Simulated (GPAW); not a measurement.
Planning a run of GPAW 26.7.0 on SrAlGeH (P3m1). The input:

```python
import json
import numpy as np
from gpaw.mpi import world
from gpaw.hybrids.energy import non_self_consistent_energy
from gpaw.xc.rpa import RPACorrelation

exx = non_self_consistent_energy('full.gpw', 'EXX')
ecut = [90.604, 105.705, 120.806, 135.907, 151.007]
rpa = RPACorrelation('full.gpw', ecut=ecut, nfrequencies=10, skip_gamma=False, txt='rpa.txt')
res = {'exx_terms': exx, 'ec': rpa.calculate()}

if world.rank == 0:
    with open('result.json', 'w') as f:
        json.dump(res, f, default=lambda x: x.tolist())
```

```sh
mpirun -n 4 gpaw python run.py
```

The stored states that it reads are on a 3×3×2 mesh. It takes space group P3m1 (No. 156, trigonal). Conventional cell: a = 4.336 Å, b = 4.336 Å, c = 5.049 Å, α = 90.00°, β = 90.00°, γ = 120.00°. Nearest to Sr lie 3 H at 2.55 Å. Nearest to Al lie 1 H at 1.78 Å and 3 Ge at 2.56 Å. Ge has 3 Al at 2.56 Å nearest. H has 1 Al at 1.78 Å and 3 Sr at 2.55 Å nearest. Farther neighbours are not listed.

**Question.** Estimate wall time and host memory on 4 MPI ranks of Intel Xeon Platinum 8488C (Sapphire Rapids), shared host.

It took 1.7 min; on shared hardware allow 50 s to 3.4 min. Peak host memory was 1.5 GiB.

[Paths, hosts, dates, memory and timing lines, banners, echoed tables and standing remarks are left out of the program output.]

[Logs are printed without paths, hosts, clocks, repeated set-up lines and the standing remarks that a program may print on its own settings, such as how far it seeks lower states.]

[Runs of the session that timed out or met a known fault of the program may be left out.]

[Hosts, paths, dates, database ids (printed as entryN), source tags and the programs' standing remarks are cut or masked in the printed files.]
